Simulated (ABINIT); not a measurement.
# Beyond one shot: GaAs (F-43m), part 2 of 3

How far does self-consistency move the gap of GaAs (F-43m)?

ABINIT 10.8.3; PBE and many-body steps on it, plane waves. Known limits of the many-body steps: not at the basis limit; mesh may overstate the screening; screening runs away on this mesh; no spin-orbit coupling; coarse k mesh.

So far. Step 4 (G0W0): The gap on the mesh goes from 0.51 eV to 1.15 eV, a correction of +0.64 eV. Step 5 (QSGW, cycle 1): Against G0W0 in ABINIT (4×4×4 mesh, 95 bands, screening to 136.1 eV, Godby-Needs plasmon pole), the gap moves by +0.147 eV.

### Step 6. Screening, 4×4×4 mesh, 95 bands, screening to 136.1 eV

This step: RPA screening on PBE, plane waves, norm-conserving pseudopotentials.

run.abi reads:

```
acell 3*1.0 Angstrom
rprim 
  0.000000000000 2.826850000000 2.826850000000
  2.826850000000 0.000000000000 2.826850000000
  2.826850000000 2.826850000000 -0.000000000000
ntypat 2
znucl 31 33
natom 2
typat 1 2
xred 
  0.000000000000 0.000000000000 0.000000000000
  0.250000000000 0.250000000000 0.250000000000
pp_dirpath "pseudos"
pseudos "Ga.upf, As.upf"
ecut 45
ngkpt 4 4 4
nshiftk 1
shiftk 0 0 0
kptopt 1
chksymbreak 0
istwfk *1
occopt 1
irdwfk 1
optdriver 3
nband 95
ecuteps 5
inclvkb 2
awtr 1
symchi 1
gwcalctyp 28
mbpt_sciss 0.705 eV
nqptdm 1
qptdm 
  0 0 0
indata_prefix "in"
outdata_prefix "out"
tmpdata_prefix "tmp"
```

The run is started by

```bash
$ OMP_NUM_THREADS=1 mpirun -n 8 abinit run.abi > log
```

Log:

```text
.Version 10.8.3 of ABINIT. v10.8.2 released Aug 2026.

 Symmetries : space group F-4 3 m (#216); Bravais cF (face-center cubic)
[... echo of the input left out ...]
== DATASET  1 ==================================================================
-   mpi_nproc: 8, omp_nthreads: 1 (-1 if OMP is not activated)

--- !DatasetInfo
iteration_state: {dtset: 1, }
dimensions: {natom: 2, nkpt: 8, mband: 95, nsppol: 1, nspinor: 1, nspden: 1, mpw: 4477, }
cutoff_energies: {ecut:  45.0, pawecutdg:  -1.0, }
electrons: {nelect:   4.40000000E+01, charge:   0.00000000E+00, occopt:   1.00000000E+00, tsmear:   1.00000000E-02, }

 SCREENING: Calculation of the susceptibility and dielectric matrices

 Based on a program developped by R.W. Godby, V. Olevano, G. Onida, and L. Reining.
 Incorporated in ABINIT by V. Olevano, G.-M. Rignanese, and M. Torrent.
.Using double precision arithmetic ; gwpc =  8

[... cell and pseudopotentials left out ...]
--------------------------------------------------------------------------------

 ==== K-mesh for the wavefunctions ====
 Number of points in the irreducible wedge :     8
[... list of points left out ...]
 Together with 24 symmetry operations and time-reversal symmetry
 yields    64 points in the full Brillouin Zone.

 ==== Q-mesh for the screening function ====
 Number of points in the irreducible wedge :     8
[... list of points left out ...]
 Together with 24 symmetry operations and time-reversal symmetry
 yields    64 points in the full Brillouin Zone.

 setmesh: FFT mesh size selected  =    32x   32x   32
          total number of points  =        32768

 vcoul_init : cutoff-mode = AUXILIARY_FUNCTION
 q-points for optical limit:   1
     1)      0.000010    0.000020    0.000030

 Dielectric matrix will be calculated only for some
 selected q points provided by the user through the input variables
 nqptdm and qptdm

- screening: taking advantage of time-reversal symmetry
- Maximum band index for partially occupied states nbvw = 22
- Remaining bands to be divided among processors   nbcw = 73
- Number of bands treated by each node ~9

 rdqps: reading QP wavefunctions of the previous step
        looking for file in_QPS
 file not found, 1st iteration initialized with KS eigenelements

 screening : performing a first self-consistency
 update of the energies in W by a scissor operator
 applying a scissor operator of [eV] :   0.705

 Number of electrons calculated from density =   44.0000; Expected =   44.0000
 average of density, n =  0.144317
 r_s =    1.1827
 omega_plasma =   36.6450 [eV]

 calculating chi0 at frequencies [eV] :
  1    0.000000E+00    0.000000E+00
  2    0.000000E+00    3.664498E+01

--------------------------------------------------------------------------------
  q-point number  1        q = ( 0.000000, 0.000000, 0.000000) [r.l.u.]
--------------------------------------------------------------------------------
[... chi0 elements left out ...]
 For q-point:  0.000010 0.000020 0.000030
  dielectric constant =  69.3506
  dielectric constant without local fields =  72.2622

  Average fulfillment of the sum rule on Im[epsilon] for q-point    1 :     30.86  [%]
[... wings left out ...]
== END DATASET(S) ==============================================================
================================================================================

 -outvars: echo values of variables after computation  --------
           etotal      0.0000000000E+00
            nband          95
             nkpt           8
          spgroup         216
 [... the other variables as echoed above ...]

 Calculation completed.
```

Run time: 9 s. Hardware: 8 MPI ranks of Intel Xeon Platinum 8259CL at 2.50GHz (Skylake/Cascade Lake), shared host; peak memory 1.4 GiB; 70 s of CPU time.

Numbers from this step:

```yaml
eps_infinity_with_local_fields_on_this_mesh_along_the_program_s_q_direction: 69.35
the_same_without_local_fields: 72.26
plasma_frequency: 36.65 eV
plane_waves_in_the_screening_matrix: 169
```

This screening uses the functional's bands under a rigid shift, the mean opening of the cycle before.

### Step 7. Screening, 4×4×4 mesh, 95 bands, screening to 136.1 eV

This step: RPA screening on PBE from quasiparticle energies and orbitals, plane waves, norm-conserving pseudopotentials.

Edit run.abi of step 6 so:

```diff
@@ -29,7 +29,13 @@
 symchi 1
+irdqps 1
 gwcalctyp 28
-mbpt_sciss 0.705 eV
-nqptdm 1
+nqptdm 7
 qptdm 
-  0 0 0
+  0.2500000000 0.0000000000 0.0000000000
+  0.5000000000 0.0000000000 0.0000000000
+  0.2500000000 0.2500000000 0.0000000000
+  0.5000000000 0.2500000000 0.0000000000
+  -0.2500000000 0.2500000000 0.0000000000
+  0.5000000000 0.5000000000 0.0000000000
+  -0.2500000000 0.5000000000 0.2500000000
 indata_prefix "in"
```

mrgscr.stdin reads:

```
2
merged
q0_SCR
out_SCR
1
```

The run is started by

```bash
$ OMP_NUM_THREADS=1 mpirun -n 8 abinit run.abi > log; mrgscr < mrgscr.stdin
```

Log:

```text
.Version 10.8.3 of ABINIT. v10.8.2 released Aug 2026.

 Symmetries : space group F-4 3 m (#216); Bravais cF (face-center cubic)
[... echo of the input left out ...]
== DATASET  1 ==================================================================
-   mpi_nproc: 8, omp_nthreads: 1 (-1 if OMP is not activated)

--- !DatasetInfo
iteration_state: {dtset: 1, }
dimensions: {natom: 2, nkpt: 8, mband: 95, nsppol: 1, nspinor: 1, nspden: 1, mpw: 4477, }
cutoff_energies: {ecut:  45.0, pawecutdg:  -1.0, }
[...]
q-point number  1        q = ( 0.250000, 0.000000, 0.000000) [r.l.u.]
--------------------------------------------------------------------------------
[... chi0 elements left out ...]
  Average fulfillment of the sum rule on Im[epsilon] for q-point    2 :     37.55  [%]

--------------------------------------------------------------------------------
  q-point number  2        q = ( 0.500000, 0.000000, 0.000000) [r.l.u.]
--------------------------------------------------------------------------------
[... chi0 elements left out ...]
  Average fulfillment of the sum rule on Im[epsilon] for q-point    3 :     34.56  [%]

 [... 5 further q-points ...]
```

Elapsed: 38 s, on 8 MPI ranks; peak memory 1.8 GiB; 5.1 min of CPU time.

This step gave:

| Quantity | Value |
| --- | --- |
| plasma frequency | 36.65 eV |
| plane waves in the screening matrix | 169 |

This screening reads the quasiparticle levels of the cycle before.

### Step 8. QSGW, cycle 2

The corrected levels of the last cycle go back in.

This step: QSGW on PBE, plane waves, norm-conserving pseudopotentials.

Edit run.abi of step 7 so:

```diff
@@ -23,12 +23,10 @@
 irdwfk 1
-optdriver 3
+optdriver 4
 nband 95
-ecuteps 5
-inclvkb 2
-awtr 1
-symchi 1
-irdqps 1
 gwcalctyp 28
-nqptdm 7
-qptdm 
+ecutsigx 45
+symsigma 0
+nkptgw 8
+kptgw 
+  0.0000000000 0.0000000000 0.0000000000
   0.2500000000 0.0000000000 0.0000000000
@@ -40,2 +38,16 @@
   -0.2500000000 0.5000000000 0.2500000000
+bdgw 
+  20 32
+  20 32
+  20 32
+  20 32
+  20 32
+  20 32
+  20 32
+  20 32
+ecuteps 5
+irdscr 1
+ppmodel 1
+irdqps 1
+rhoqpmix 0.3
 indata_prefix "in"
```

The run is started by

```bash
$ OMP_NUM_THREADS=1 mpirun -n 8 abinit run.abi > log
```

Log:

```text
.Version 10.8.3 of ABINIT. v10.8.2 released Aug 2026.

 Symmetries : space group F-4 3 m (#216); Bravais cF (face-center cubic)
[... echo of the input left out ...]
== DATASET  1 ==================================================================
-   mpi_nproc: 8, omp_nthreads: 1 (-1 if OMP is not activated)

--- !DatasetInfo
iteration_state: {dtset: 1, }
dimensions: {natom: 2, nkpt: 8, mband: 95, nsppol: 1, nspinor: 1, nspden: 1, mpw: 4477, }
cutoff_energies: {ecut:  45.0, pawecutdg:  -1.0, }
[...]
.  kptgw no:  3; Maximum DeltaE = (   0.036   0.000) for band index: 11
[...]
.  kptgw no:  7; Maximum DeltaE = (   0.039   0.002) for band index: 11
.  kptgw no:  8; Maximum DeltaE = (   0.065   0.002) for band index: 13

== END DATASET(S) ==============================================================
================================================================================

 -outvars: echo values of variables after computation  --------
           etotal      0.0000000000E+00
            nband          95
             nkpt           8
          spgroup         216
 [... the other variables as echoed above ...]

 Calculation completed.
```

Wall time 3.2 min (8 MPI ranks); peak memory 2.6 GiB; 25 min of CPU time.

This step gave:

```
quasiparticle gap on the mesh                         : 1.316 eV
gap of the density functional on the mesh             : 0.5078 eV
k of the valence top                                  : 0, 0, 0
k of the conduction bottom                            : 0, 0, 0
least direct quasiparticle gap on the computed points : 1.316 eV
```

Against the cycle before, the gap moves by +0.019 eV.

### Step 9. Screening, 4×4×4 mesh, 95 bands, screening to 136.1 eV

This step: RPA screening on PBE, plane waves, norm-conserving pseudopotentials.

run.abi reads:

```
acell 3*1.0 Angstrom
rprim 
  0.000000000000 2.826850000000 2.826850000000
  2.826850000000 0.000000000000 2.826850000000
  2.826850000000 2.826850000000 -0.000000000000
ntypat 2
znucl 31 33
natom 2
typat 1 2
xred 
  0.000000000000 0.000000000000 0.000000000000
  0.250000000000 0.250000000000 0.250000000000
pp_dirpath "pseudos"
pseudos "Ga.upf, As.upf"
ecut 45
ngkpt 4 4 4
nshiftk 1
shiftk 0 0 0
kptopt 1
chksymbreak 0
istwfk *1
occopt 1
irdwfk 1
optdriver 3
nband 95
ecuteps 5
inclvkb 2
awtr 1
symchi 1
gwcalctyp 28
mbpt_sciss 0.731 eV
nqptdm 1
qptdm 
  0 0 0
indata_prefix "in"
outdata_prefix "out"
tmpdata_prefix "tmp"
```

Log:

```text
.Version 10.8.3 of ABINIT. v10.8.2 released Aug 2026.

 Symmetries : space group F-4 3 m (#216); Bravais cF (face-center cubic)
[... echo of the input left out ...]
== DATASET  1 ==================================================================
-   mpi_nproc: 8, omp_nthreads: 1 (-1 if OMP is not activated)

--- !DatasetInfo
iteration_state: {dtset: 1, }
dimensions: {natom: 2, nkpt: 8, mband: 95, nsppol: 1, nspinor: 1, nspden: 1, mpw: 4477, }
cutoff_energies: {ecut:  45.0, pawecutdg:  -1.0, }
[...]
[... chi0 elements left out ...]
 For q-point:  0.000010 0.000020 0.000030
  dielectric constant =  68.1879
  dielectric constant without local fields =  71.0280

  Average fulfillment of the sum rule on Im[epsilon] for q-point    1 :     30.88  [%]
[... wings left out ...]
== END DATASET(S) ==============================================================
================================================================================

 -outvars: echo values of variables after computation  --------
           etotal      0.0000000000E+00
            nband          95
             nkpt           8
          spgroup         216
 [... the other variables as echoed above ...]

 Calculation completed.
```

Run time: 15 s. Hardware: 8 MPI ranks; peak memory 1.8 GiB.

This step gave:

* ε∞ with local fields, on this mesh, along the program's q direction: 68.19
* the same without local fields: 71.03
* plasma frequency: 36.65 eV
* plane waves in the screening matrix: 169

This screening uses the functional's bands under a rigid shift, the mean opening of the cycle before.

### Step 10. Screening, 4×4×4 mesh, 95 bands, screening to 136.1 eV

This step: RPA screening on PBE from quasiparticle energies and orbitals, plane waves, norm-conserving pseudopotentials.

Edit run.abi of step 9 so:

```diff
@@ -29,7 +29,13 @@
 symchi 1
+irdqps 1
 gwcalctyp 28
-mbpt_sciss 0.731 eV
-nqptdm 1
+nqptdm 7
 qptdm 
-  0 0 0
+  0.2500000000 0.0000000000 0.0000000000
+  0.5000000000 0.0000000000 0.0000000000
+  0.2500000000 0.2500000000 0.0000000000
+  0.5000000000 0.2500000000 0.0000000000
+  -0.2500000000 0.2500000000 0.0000000000
+  0.5000000000 0.5000000000 0.0000000000
+  -0.2500000000 0.5000000000 0.2500000000
 indata_prefix "in"
```

mrgscr.stdin is that of step 7.

The run is started by

```bash
$ OMP_NUM_THREADS=1 mpirun -n 8 abinit run.abi > log; mrgscr < mrgscr.stdin
```

Log:

```text
.Version 10.8.3 of ABINIT. v10.8.2 released Aug 2026.

 Symmetries : space group F-4 3 m (#216); Bravais cF (face-center cubic)
[... echo of the input left out ...]
== DATASET  1 ==================================================================
-   mpi_nproc: 8, omp_nthreads: 1 (-1 if OMP is not activated)

--- !DatasetInfo
iteration_state: {dtset: 1, }
dimensions: {natom: 2, nkpt: 8, mband: 95, nsppol: 1, nspinor: 1, nspden: 1, mpw: 4477, }
cutoff_energies: {ecut:  45.0, pawecutdg:  -1.0, }
[...]
q-point number  1        q = ( 0.250000, 0.000000, 0.000000) [r.l.u.]
--------------------------------------------------------------------------------
[... chi0 elements left out ...]
  Average fulfillment of the sum rule on Im[epsilon] for q-point    2 :     37.59  [%]

--------------------------------------------------------------------------------
  q-point number  2        q = ( 0.500000, 0.000000, 0.000000) [r.l.u.]
--------------------------------------------------------------------------------
[... chi0 elements left out ...]
  Average fulfillment of the sum rule on Im[epsilon] for q-point    3 :     34.60  [%]

 [... 5 further q-points ...]
```

Elapsed: 45 s, on 8 MPI ranks; peak memory 1.8 GiB; 6 min of CPU time.

This step gave:

```
plasma frequency                    : 36.65 eV
plane waves in the screening matrix : 169
```

This screening reads the quasiparticle levels of the cycle before.

### Step 11. QSGW, cycle 3

This step: QSGW on PBE, plane waves, norm-conserving pseudopotentials.

Edit run.abi of step 10 so:

```diff
@@ -23,12 +23,10 @@
 irdwfk 1
-optdriver 3
+optdriver 4
 nband 95
-ecuteps 5
-inclvkb 2
-awtr 1
-symchi 1
-irdqps 1
 gwcalctyp 28
-nqptdm 7
-qptdm 
+ecutsigx 45
+symsigma 0
+nkptgw 8
+kptgw 
+  0.0000000000 0.0000000000 0.0000000000
   0.2500000000 0.0000000000 0.0000000000
@@ -40,2 +38,16 @@
   -0.2500000000 0.5000000000 0.2500000000
+bdgw 
+  20 32
+  20 32
+  20 32
+  20 32
+  20 32
+  20 32
+  20 32
+  20 32
+ecuteps 5
+irdscr 1
+ppmodel 1
+irdqps 1
+rhoqpmix 0.3
 indata_prefix "in"
```

The run is started by

```bash
$ OMP_NUM_THREADS=1 mpirun -n 8 abinit run.abi > log
```

Log:

```text
.Version 10.8.3 of ABINIT. v10.8.2 released Aug 2026.

 Symmetries : space group F-4 3 m (#216); Bravais cF (face-center cubic)
[... echo of the input left out ...]
== DATASET  1 ==================================================================
-   mpi_nproc: 8, omp_nthreads: 1 (-1 if OMP is not activated)

--- !DatasetInfo
iteration_state: {dtset: 1, }
dimensions: {natom: 2, nkpt: 8, mband: 95, nsppol: 1, nspinor: 1, nspden: 1, mpw: 4477, }
cutoff_energies: {ecut:  45.0, pawecutdg:  -1.0, }
[...]
.  kptgw no:  3; Maximum DeltaE = (  -0.002   0.002) for band index:  2
[...]
.  kptgw no:  7; Maximum DeltaE = (  -0.019   0.000) for band index:  9
.  kptgw no:  8; Maximum DeltaE = (  -0.012  -0.001) for band index: 13

== END DATASET(S) ==============================================================
================================================================================

 -outvars: echo values of variables after computation  --------
           etotal      0.0000000000E+00
            nband          95
             nkpt           8
          spgroup         216
 [... the other variables as echoed above ...]

 Calculation completed.
```

It took 2.7 min on 8 MPI ranks; peak memory 2.6 GiB; 22 min of CPU time.

Numbers from this step:

- quasiparticle gap on the mesh: 1.331 eV
- gap of the density functional on the mesh: 0.5078 eV
- k of the valence top: 0, 0, 0
- k of the conduction bottom: 0, 0, 0
- least direct quasiparticle gap on the computed points: 1.331 eV

Against the cycle before, the gap moves by +0.015 eV.

### Step 12. Screening, 4×4×4 mesh, 95 bands, screening to 136.1 eV

This step: RPA screening on PBE, plane waves, norm-conserving pseudopotentials.

run.abi reads:

```
acell 3*1.0 Angstrom
rprim 
  0.000000000000 2.826850000000 2.826850000000
  2.826850000000 0.000000000000 2.826850000000
  2.826850000000 2.826850000000 -0.000000000000
ntypat 2
znucl 31 33
natom 2
typat 1 2
xred 
  0.000000000000 0.000000000000 0.000000000000
  0.250000000000 0.250000000000 0.250000000000
pp_dirpath "pseudos"
pseudos "Ga.upf, As.upf"
ecut 45
ngkpt 4 4 4
nshiftk 1
shiftk 0 0 0
kptopt 1
chksymbreak 0
istwfk *1
occopt 1
irdwfk 1
optdriver 3
nband 95
ecuteps 5
inclvkb 2
awtr 1
symchi 1
gwcalctyp 28
mbpt_sciss 0.753 eV
nqptdm 1
qptdm 
  0 0 0
indata_prefix "in"
outdata_prefix "out"
tmpdata_prefix "tmp"
```

Log:

```text
.Version 10.8.3 of ABINIT. v10.8.2 released Aug 2026.

 Symmetries : space group F-4 3 m (#216); Bravais cF (face-center cubic)
[... echo of the input left out ...]
== DATASET  1 ==================================================================
-   mpi_nproc: 8, omp_nthreads: 1 (-1 if OMP is not activated)

--- !DatasetInfo
iteration_state: {dtset: 1, }
dimensions: {natom: 2, nkpt: 8, mband: 95, nsppol: 1, nspinor: 1, nspden: 1, mpw: 4477, }
cutoff_energies: {ecut:  45.0, pawecutdg:  -1.0, }
[...]
[... chi0 elements left out ...]
 For q-point:  0.000010 0.000020 0.000030
  dielectric constant =  67.2382
  dielectric constant without local fields =  70.0207

  Average fulfillment of the sum rule on Im[epsilon] for q-point    1 :     30.90  [%]
[... wings left out ...]
== END DATASET(S) ==============================================================
================================================================================

 -outvars: echo values of variables after computation  --------
           etotal      0.0000000000E+00
            nband          95
             nkpt           8
          spgroup         216
 [... the other variables as echoed above ...]

 Calculation completed.
```

Run time: 13 s. Hardware: 8 MPI ranks; peak memory 1.9 GiB; 98 s of CPU time.

Numbers from this step:

```yaml
eps_infinity_with_local_fields_on_this_mesh_along_the_program_s_q_direction: 67.24
the_same_without_local_fields: 70.02
plasma_frequency: 36.65 eV
plane_waves_in_the_screening_matrix: 169
```

This screening uses the functional's bands under a rigid shift, the mean opening of the cycle before.

### Step 13. Screening, 4×4×4 mesh, 95 bands, screening to 136.1 eV

This step: RPA screening on PBE from quasiparticle energies and orbitals, plane waves, norm-conserving pseudopotentials.

Edit run.abi of step 12 so:

```diff
@@ -29,7 +29,13 @@
 symchi 1
+irdqps 1
 gwcalctyp 28
-mbpt_sciss 0.753 eV
-nqptdm 1
+nqptdm 7
 qptdm 
-  0 0 0
+  0.2500000000 0.0000000000 0.0000000000
+  0.5000000000 0.0000000000 0.0000000000
+  0.2500000000 0.2500000000 0.0000000000
+  0.5000000000 0.2500000000 0.0000000000
+  -0.2500000000 0.2500000000 0.0000000000
+  0.5000000000 0.5000000000 0.0000000000
+  -0.2500000000 0.5000000000 0.2500000000
 indata_prefix "in"
```

mrgscr.stdin is that of step 10.

The run is started by

```bash
$ OMP_NUM_THREADS=1 mpirun -n 8 abinit run.abi > log; mrgscr < mrgscr.stdin
```

Log:

```text
.Version 10.8.3 of ABINIT. v10.8.2 released Aug 2026.

 Symmetries : space group F-4 3 m (#216); Bravais cF (face-center cubic)
[... echo of the input left out ...]
== DATASET  1 ==================================================================
-   mpi_nproc: 8, omp_nthreads: 1 (-1 if OMP is not activated)

--- !DatasetInfo
iteration_state: {dtset: 1, }
dimensions: {natom: 2, nkpt: 8, mband: 95, nsppol: 1, nspinor: 1, nspden: 1, mpw: 4477, }
cutoff_energies: {ecut:  45.0, pawecutdg:  -1.0, }
[...]
q-point number  1        q = ( 0.250000, 0.000000, 0.000000) [r.l.u.]
--------------------------------------------------------------------------------
[... chi0 elements left out ...]
  Average fulfillment of the sum rule on Im[epsilon] for q-point    2 :     37.60  [%]

--------------------------------------------------------------------------------
  q-point number  2        q = ( 0.500000, 0.000000, 0.000000) [r.l.u.]
--------------------------------------------------------------------------------
[... chi0 elements left out ...]
  Average fulfillment of the sum rule on Im[epsilon] for q-point    3 :     34.60  [%]

 [... 5 further q-points ...]
```

Wall time 36 s (8 MPI ranks); peak memory 1.8 GiB.

This step gave:

| Quantity | Value |
| --- | --- |
| plasma frequency | 36.65 eV |
| plane waves in the screening matrix | 169 |

This screening reads the quasiparticle levels of the cycle before.

[end of part 2 of 3]

[Paths, hosts, dates, memory and timing lines, banners, echoed tables and standing remarks are left out of the program output.]

[Logs are printed without paths, hosts, clocks, repeated set-up lines and the standing remarks that a program may print on its own settings, such as how far it seeks lower states.]

[Runs of the session that timed out or met a known fault of the program may be left out.]

[Hosts, paths, dates, database ids (printed as entryN), source tags and the programs' standing remarks are cut or masked in the printed files.]

[G0W0 gaps are taken among the corrected bands and points alone; a level outside them can change the order at an edge.]

[Where the unnamed code stands beside ABINIT at settings called matched, ABINIT's density can come from a denser mesh and the files from another edition; pairs whose starting gaps differed by over 0.03 eV were left out, so agreement reads better than it is.]
